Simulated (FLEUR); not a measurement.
# Collinear magnetic orders of GdTe with FLEUR, part 2 of 3

A self-consistent run ends on one state, which hangs on the start. Several orders of GdTe are started in FLEUR and their energies compared.

FLEUR MaX-R8.1; LDA (VWN) with U = 6.7 eV, J = 0.7 eV on Gd f; all-electron FLAPW, Dirac cores, scalar-relativistic bands.

So far, largest spin moment in the muffin-tin sphere (μB): step 2 (run 1 (ferro +)) 7.16.

## 3. Start 2: antiferro q=(0,0,1/2) +-

Reversing part of the moments tests the sign of the couplings between them.

The cell is doubled to 4 atoms to hold this order. The mesh is halved along the doubled vector, so that both cells sample the same points. The k list default-1 (kpts.xml, not shown) is a Γ-centred 6×6×3 mesh.

inp.xml

```
<?xml version="1.0" encoding="UTF-8" standalone="no"?>
<fleurInput fleurInputVersion="0.39">
   <comment>
      GdTe
   </comment>
   <calculationSetup>
      <cutoffs Kmax="3.6" Gmax="10.8" GmaxXC="10.8" numbands="0"/>
      <scfLoop itmax="130" minDistance="0.0001" maxIterBroyd="15" imix="Anderson" alpha="0.05" precondParam="0.0" spinf="2.0" sdNocoIR="T"/>
      <coreElectrons ctail="T" frcor="F" kcrel="0" coretail_lmax="0"/>
      <xcFunctional name="vwn" relativisticCorrections="F"/>
      <magnetism jspins="2"/>
      <soc l_soc="F" theta="0.0" phi="0.0" spav="F"/>
      <expertModes spex="0" secvar="F"/>
      <geometryOptimization l_f="F" forcealpha="1.0" forcemix="BFGS" epsdisp="0.00001" epsforce="0.00001"/>
      <ldaU l_linMix="F" mixParam="0.05" spinf="1.0"/>
   </calculationSetup>
   <cell>
      <bzIntegration valenceElectrons="68.0" mode="hist" fermiSmearingEnergy="0.00293995">
         <kPointListSelection listName="default-1"/>
         <xi:include xmlns:xi="http://www.w3.org/2001/XInclude" href="kpts.xml"> </xi:include>
      </bzIntegration>
      <xi:include xmlns:xi="http://www.w3.org/2001/XInclude" href="sym.xml"> </xi:include>
      <bulkLattice scale="1.0">
         <bravaisMatrix>
            <row-1>    0.0000000000000000     5.8825827481224611     5.8825827481224611</row-1>
            <row-2>    5.8825827481224611     0.0000000000000000     5.8825827481224611</row-2>
            <row-3>   11.7651654962449221    11.7651654962449221     0.0000000000000000</row-3>
         </bravaisMatrix>
      </bulkLattice>
   </cell>
   <atomSpecies>
      <species name="Gadolinium7.000" element="Gd" atomicNumber="64">
         <mtSphere radius="2.8" gridPoints="925" logIncrement="0.014"/>
         <atomicCutoffs lmax="10" lnonsphr="8"/>
         <electronConfig flipSpins="F">
            <coreConfig>(1s1/2) (2s1/2) (2p1/2) (2p3/2) (3s1/2) (3p1/2) (3p3/2) (4s1/2) (3d3/2) (3d5/2) (4p1/2) (4p3/2) (4d3/2) (4d5/2)</coreConfig>
            <valenceConfig>(5s1/2) (5p1/2) (5p3/2) (6s1/2) (4f5/2) (4f7/2) (5d3/2) (5d5/2)</valenceConfig>
            <stateOccupation state="(4f5/2)" spinUp="2.5" spinDown="0.5"/>
            <stateOccupation state="(4f7/2)" spinUp="4.0" spinDown="0.0"/>
            <stateOccupation state="(5d3/2)" spinUp="0.4" spinDown="0.0"/>
            <stateOccupation state="(5d5/2)" spinUp="0.6" spinDown="0.0"/>
         </electronConfig>
         <energyParameters s="6" p="6" d="5" f="4"/>
         <ldaU l="3" U="6.7" J="0.7" l_amf="F"/>
         <lo type="SCLO" l="0" n="5" eDeriv="0"/>
         <lo type="SCLO" l="1" n="5" eDeriv="0"/>
      </species>
      <species name="Gadolinium-7.000" element="Gd" atomicNumber="64">
         <mtSphere radius="2.8" gridPoints="925" logIncrement="0.014"/>
         <atomicCutoffs lmax="10" lnonsphr="8"/>
         <electronConfig flipSpins="F">
            <coreConfig>(1s1/2) (2s1/2) (2p1/2) (2p3/2) (3s1/2) (3p1/2) (3p3/2) (4s1/2) (3d3/2) (3d5/2) (4p1/2) (4p3/2) (4d3/2) (4d5/2)</coreConfig>
            <valenceConfig>(5s1/2) (5p1/2) (5p3/2) (6s1/2) (4f5/2) (4f7/2) (5d3/2) (5d5/2)</valenceConfig>
            <stateOccupation state="(4f5/2)" spinUp="0.5" spinDown="2.5"/>
            <stateOccupation state="(4f7/2)" spinUp="0.0" spinDown="4.0"/>
            <stateOccupation state="(5d3/2)" spinUp="0.0" spinDown="0.4"/>
            <stateOccupation state="(5d5/2)" spinUp="0.0" spinDown="0.6"/>
         </electronConfig>
         <energyParameters s="6" p="6" d="5" f="4"/>
         <ldaU l="3" U="6.7" J="0.7" l_amf="F"/>
         <lo type="SCLO" l="0" n="5" eDeriv="0"/>
         <lo type="SCLO" l="1" n="5" eDeriv="0"/>
      </species>
      <species name="Tellurium (Te)" element="Te" atomicNumber="52">
         <mtSphere radius="2.8" gridPoints="925" logIncrement="0.014"/>
         <atomicCutoffs lmax="10" lnonsphr="8"/>
         <electronConfig flipSpins="F">
            <coreConfig>(1s1/2) (2s1/2) (2p1/2) (2p3/2) (3s1/2) (3p1/2) (3p3/2) (4s1/2) (3d3/2) (3d5/2) (4p1/2) (4p3/2)</coreConfig>
            <valenceConfig>(5s1/2) (4d3/2) (4d5/2) (5p1/2) (5p3/2)</valenceConfig>
            <stateOccupation state="(5p1/2)" spinUp="0.666667" spinDown="0.666667"/>
            <stateOccupation state="(5p3/2)" spinUp="1.333333" spinDown="1.333333"/>
         </electronConfig>
         <energyParameters s="5" p="5" d="5" f="4"/>
         <lo type="SCLO" l="2" n="4" eDeriv="0"/>
      </species>
   </atomSpecies>
   <atomGroups>
      <atomGroup species="Gadolinium7.000">
         <relPos label="                   1">.0000000000 .0000000000 .0000000000</relPos>
         <force calculate="T" relaxXYZ="TTT"/>
      </atomGroup>
      <atomGroup species="Gadolinium-7.000">
         <relPos label="                   2">.0000000000 .0000000000 1.000/2.000</relPos>
         <force calculate="T" relaxXYZ="TTT"/>
      </atomGroup>
      <atomGroup species="Tellurium (Te)">
         <relPos label="                   3">1.000/2.000 1.000/2.000 1.000/4.000</relPos>
         <relPos label="                   4">1.000/2.000 1.000/2.000 -1.000/4.000</relPos>
         <force calculate="T" relaxXYZ="TTT"/>
      </atomGroup>
   </atomGroups>
   <output dos="F" band="F" slice="F">
      <bandDOS minEnergy="-.5*Htr" maxEnergy="0.5*Htr" sigma="0.015" storeEVData="T"/>
      <plotting iplot="0" polar="F">
         <plot TwoD="T" vec1="  1.0  0.0  0.0" vec2="  0.0  1.0  0.0" vec3="  0.0  0.0  1.0" zero="  0.0  0.0  0.0" file="plot"/>
      </plotting>
      <moessbauerParams electricFieldGradient="F" isomerShift="F" coreHyperfine="F" valenceHyperfine="F"/>
   </output>
</fleurInput>
```

crystal.txt

```
GdTe
&input film=F cartesian=F /
0.00000000000  3.11292873160  3.11292873160
3.11292873160  0.00000000000  3.11292873160
6.22585746320  6.22585746320  0.00000000000
1.8897261246
1.0 1.0 1.0

4
64 0.00000000000  0.00000000000  0.00000000000 : 7.000
64 0.00000000000  0.00000000000  0.50000000000 : -7.000
52 0.50000000000  0.50000000000  0.25000000000
52 0.50000000000  0.50000000000  0.75000000000

&kpt div1=6 div2=6 div3=3 gamma=T /
```

On the command line:

```sh
$ OMP_NUM_THREADS=1 inpgen -f crystal.txt > inpgen.log  # inp.xml is then edited as shown
$ OMP_NUM_THREADS=1 mpirun -n 4 fleur_MPI > fleur.log
```

What it wrote:

```text
[banner, memory and clock lines left out]
Welcome to FLEUR        (www.flapw.de)
      MaX-Release 8.1          (www.max-centre.eu)

 ========== k-point set info ==========
 Selected k-point list: default-1
 k-point list type: mesh
 0 x 0 x 0
 Number of k points: 36

 ------------Calculation Setup---------------------------
 Number of PE/node        :            4
 Number of OMP-threads    :            1
 k-points in parallel     :            4
 pe's per k-point         :            1
 No of k-point loops      :            9
 Eigenvalue solver        :       lapack
 Number of basis functions:          703
 Approximate size of matrices (H+S) per k-point:         0.007 GB
 Iteration:     1   Distance:      20.15815335 me/bohr^3
 Iteration:     2   Distance:      19.22961159 me/bohr^3
 Iteration:     3   Distance:       2.89109324 me/bohr^3
 Iteration:     4   Distance:       0.90569022 me/bohr^3
 Iteration:     5   Distance:       0.53542146 me/bohr^3
 Iteration:     6   Distance:       0.15675822 me/bohr^3
 Iteration:     7   Distance:       0.12578397 me/bohr^3
 Iteration:     8   Distance:       0.06845102 me/bohr^3
 Iteration:     9   Distance:       0.01449694 me/bohr^3
 Iteration:    10   Distance:       0.01313326 me/bohr^3
 Iteration:    11   Distance:       0.00413777 me/bohr^3
 Iteration:    12   Distance:       0.00352715 me/bohr^3
 Iteration:    13   Distance:       0.00047286 me/bohr^3
 Iteration:    14   Distance:       0.00018729 me/bohr^3
 Iteration:    15   Distance:       0.00013425 me/bohr^3
 Iteration:    16   Distance:       0.00011384 me/bohr^3
 Iteration:    17   Distance:       0.00006841 me/bohr^3

 ********************************************************************
 Run finished successfully
 Stop message:
   all done
 ********************************************************************

--- out.xml (last complete iteration) ---
<iteration numberForCurrentRun="   17" overallNumber="   17">
         [... left out ...]
         <bandgap value="0.0000000000" units="eV"/>
         <sumValenceSingleParticleEnergies value="-30.4353973977" units="Htr"/>
         <FermiEnergy value="0.3260961813" units="Htr"/>
         <valenceDensity>
            <mtCharges spin="1">
               <mtCharge atomType="1" total="11.6079683" s="1.0691090" p="2.9830436" d="0.5765745" f="6.9766858"/>
               <mtCharge atomType="2" total="4.3962550" s="1.0563290" p="2.9564843" d="0.3373949" f="0.0434959"/>
               <mtCharge atomType="3" total="7.3722984" s="0.8117219" p="1.5132678" d="5.0388093" f="0.0066411"/>
            </mtCharges>
            <mtCharges spin="2">
               <mtCharge atomType="1" total="4.3962542" s="1.0563290" p="2.9564842" d="0.3373943" f="0.0434958"/>
               <mtCharge atomType="2" total="11.6079699" s="1.0691091" p="2.9830437" d="0.5765759" f="6.9766858"/>
               <mtCharge atomType="3" total="7.3722984" s="0.8117219" p="1.5132678" d="5.0388094" f="0.0066411"/>
            </mtCharges>
            <spinDependentCharge spin="1" total="33.9999994" interstitial="3.2511792" mtSpheres="30.7488202"/>
            <spinDependentCharge spin="2" total="34.0000006" interstitial="3.2511796" mtSpheres="30.7488210"/>
            <totalCharge value="68.0000000000"/>
         </valenceDensity>
         [... left out ...]
         <magneticMomentsInMTSpheres units="muBohr">
            <globalMagMoment atomType="1" vec="0.00000   0.00000   7.21172"/>
            <localMagMoment atomType="1" vec="0.00000   0.00000   7.21172"/>
            <globalMagMoment atomType="2" vec="0.00000   0.00000  -7.21172"/>
            <localMagMoment atomType="2" vec="0.00000   0.00000  -7.21172"/>
            <globalMagMoment atomType="3" vec="0.00000   0.00000   0.00000"/>
            <localMagMoment atomType="3" vec="0.00000   0.00000   0.00000"/>
         </magneticMomentsInMTSpheres>
         [... left out ...]
         <totalEnergy value="   -36128.8786535960" units="Htr">
            <sumOfEigenvalues value="   -22123.0696205398">
               <coreElectrons value="-22092.6342231420"/>
               <valenceElectrons value="-30.4353973977"/>
            </sumOfEigenvalues>
            <densityCoulombPotentialIntegral value="-59966.7782572658"/>
            <densityEffectivePotentialIntegral value="-61063.6254279493"/>
            <chargeDenXCDenIntegral value="-826.7769431046"/>
            <FockExchangeEnergyValence value="0.0000000000"/>
            <FockExchangeEnergyCore value="0.0000000000"/>
         [... left out ...]
            <dftUCorrection value="-1.5332814988"/>
            <tkbTimesEntropy value="0.0015681165"/>
            <freeEnergy value="-36128.8802217125"/>
            <extrapolationTo0K value="-36128.8794376542"/>
         </totalEnergy>
         [... left out ...]
         <ldaUDensityMatrixConvergence>
            <distance spin="1" distance="0.000001"/>
            <distance spin="2" distance="0.000001"/>
         </ldaUDensityMatrixConvergence>
         <densityConvergence units="me/bohr^3">
            <chargeDensity spin="1" distance="0.0000396063"/>
            <chargeDensity spin="2" distance="0.0000435685"/>
            <overallChargeDensity distance="0.0000474756"/>
            <spinDensity distance="0.0000684092"/>
         </densityConvergence>
      </iteration>
```

Wall time 56 s (4 MPI ranks of Intel Xeon 6975P-C (Granite Rapids), shared host); peak memory 0.55 GiB.

Spin moment in the muffin-tin sphere by atom:

| atom | spin moment in the muffin-tin sphere (μB) |
| --- | --- |
| Gd1 | 7.21 |
| Gd2 | -7.21 |
| Te3 | 0.00 |
| Te4 | 0.00 |

This step gave:

| Item | Value |
| --- | --- |
| free energy | -983116.9143 eV |
| program's band gap on this mesh (in a metal only a level spacing) | 0 eV |
| magnetization | 0 μB |
| final state | antiferromagnetic |

It lies 22.6 meV a seeded atom under the first start, and its largest moment is 7.21 μB against 7.16 μB.

## 4. Start 3: antiferro q=(0,1/2,1/2) +-

Another pattern of signs weighs the neighbour shells otherwise.

The cell is doubled to 4 atoms to hold this order. The mesh is halved along the doubled vector, so that both cells sample the same points. The k list default-1 (kpts.xml, not shown) is a Γ-centred 6×3×6 mesh.

Changes to inp.xml since step 3:

```diff
@@ -25,4 +25,4 @@
             <row-1>    0.0000000000000000     5.8825827481224611     5.8825827481224611</row-1>
-            <row-2>    5.8825827481224611     0.0000000000000000     5.8825827481224611</row-2>
-            <row-3>   11.7651654962449221    11.7651654962449221     0.0000000000000000</row-3>
+            <row-2>   11.7651654962449221     0.0000000000000000    11.7651654962449221</row-2>
+            <row-3>   11.7651654962449221     5.8825827481224611     5.8825827481224611</row-3>
          </bravaisMatrix>
@@ -82,3 +82,3 @@
       <atomGroup species="Gadolinium-7.000">
-         <relPos label="                   2">.0000000000 .0000000000 1.000/2.000</relPos>
+         <relPos label="                   2">.0000000000 1.000/2.000 .0000000000</relPos>
          <force calculate="T" relaxXYZ="TTT"/>
@@ -86,4 +86,7 @@
       <atomGroup species="Tellurium (Te)">
-         <relPos label="                   3">1.000/2.000 1.000/2.000 1.000/4.000</relPos>
-         <relPos label="                   4">1.000/2.000 1.000/2.000 -1.000/4.000</relPos>
+         <relPos label="                   3">1.000/2.000 .0000000000 1.000/2.000</relPos>
+         <force calculate="T" relaxXYZ="TTT"/>
+      </atomGroup>
+      <atomGroup species="Tellurium (Te)">
+         <relPos label="                   4">1.000/2.000 1.000/2.000 1.000/2.000</relPos>
          <force calculate="T" relaxXYZ="TTT"/>
```

crystal.txt

```
GdTe
&input film=F cartesian=F /
0.00000000000  3.11292873160  3.11292873160
6.22585746320  0.00000000000  6.22585746320
6.22585746320  3.11292873160  3.11292873160
1.8897261246
1.0 1.0 1.0

4
64 0.00000000000  0.00000000000  0.00000000000 : 7.000
64 0.00000000000  0.50000000000  0.00000000000 : -7.000
52 0.50000000000  0.00000000000  0.50000000000
52 0.50000000000  0.50000000000  0.50000000000

&kpt div1=6 div2=3 div3=6 gamma=T /
```

What it wrote:

```text
[banner, memory and clock lines left out]
Welcome to FLEUR        (www.flapw.de)
      MaX-Release 8.1          (www.max-centre.eu)

 ========== k-point set info ==========
 Selected k-point list: default-1
 k-point list type: mesh
 0 x 0 x 0
 Number of k points: 36

 [... set-up left out ...]
 Iteration:     1   Distance:      20.11152732 me/bohr^3
 Iteration:     2   Distance:      19.18779732 me/bohr^3
 Iteration:     3   Distance:       3.01651948 me/bohr^3
 Iteration:     4   Distance:       1.09486418 me/bohr^3
 Iteration:     5   Distance:       0.54775089 me/bohr^3
[...]
[... left out ...]
            <freeEnergy value="-36128.8785650667"/>
            <extrapolationTo0K value="-36128.8777488045"/>
         </totalEnergy>
         [... left out ...]
         <ldaUDensityMatrixConvergence>
            <distance spin="1" distance="0.000002"/>
            <distance spin="2" distance="0.000002"/>
         </ldaUDensityMatrixConvergence>
         <densityConvergence units="me/bohr^3">
            <chargeDensity spin="1" distance="0.0000631409"/>
            <chargeDensity spin="2" distance="0.0000631410"/>
            <overallChargeDensity distance="0.0000954593"/>
            <spinDensity distance="0.0000826719"/>
         </densityConvergence>
      </iteration>
```

Run time: 52 s. Hardware: 4 MPI ranks; peak memory 0.52 GiB.

Spin moment in the muffin-tin sphere by atom:

| atom | spin moment in the muffin-tin sphere (μB) |
| --- | --- |
| Gd1 | 7.14 |
| Gd2 | -7.14 |
| Te3 | 0.01 |
| Te4 | -0.01 |

This step gave:

* free energy: -983116.8693 eV
* magnetization: 0 μB
* final state: antiferromagnetic

It lies level with the first start, and its largest moment is 7.14 μB against 7.16 μB.

## 5. Ranking

Free energies are divided by the number of seeded atoms, so that cells of unlike size compare. Wavevectors q in the names are fractions of the primitive cell's reciprocal vectors.

Orders:

| start | final state | typed order kept | energy over the lowest (meV a seeded atom) | largest sphere moment (μB) | net moment (μB a primitive cell) | mesh matched | CPU time (s) |
| --- | --- | --- | --- | --- | --- | --- | --- |
| ferro + | ferromagnetic | yes | 22.57 | 7.156 | 7.251 | yes | 31.84 |
| antiferro q=(0,0,1/2) +- | antiferromagnetic | yes | 0 | 7.212 | 0 | yes | 224.6 |
| antiferro q=(0,1/2,1/2) +- | antiferromagnetic | yes | 22.54 | 7.144 | 0 | yes | 207.5 |

(Continued in part 3 of 3.)

[Logs and program files are shortened in this print: banners, set-up blocks, solver, clock and traceback lines can be left out without a mark of their own.]

[Logs are printed without paths, hosts, clocks, repeated set-up lines and the standing remarks that a program may print on its own settings, such as how far it seeks lower states.]

[Hosts, paths, dates, database ids (printed as entryN), source tags and the programs' standing remarks are cut or masked in the printed files.]

[Where a cell is said to come from a database of computed structures, the database is the Materials Project.]
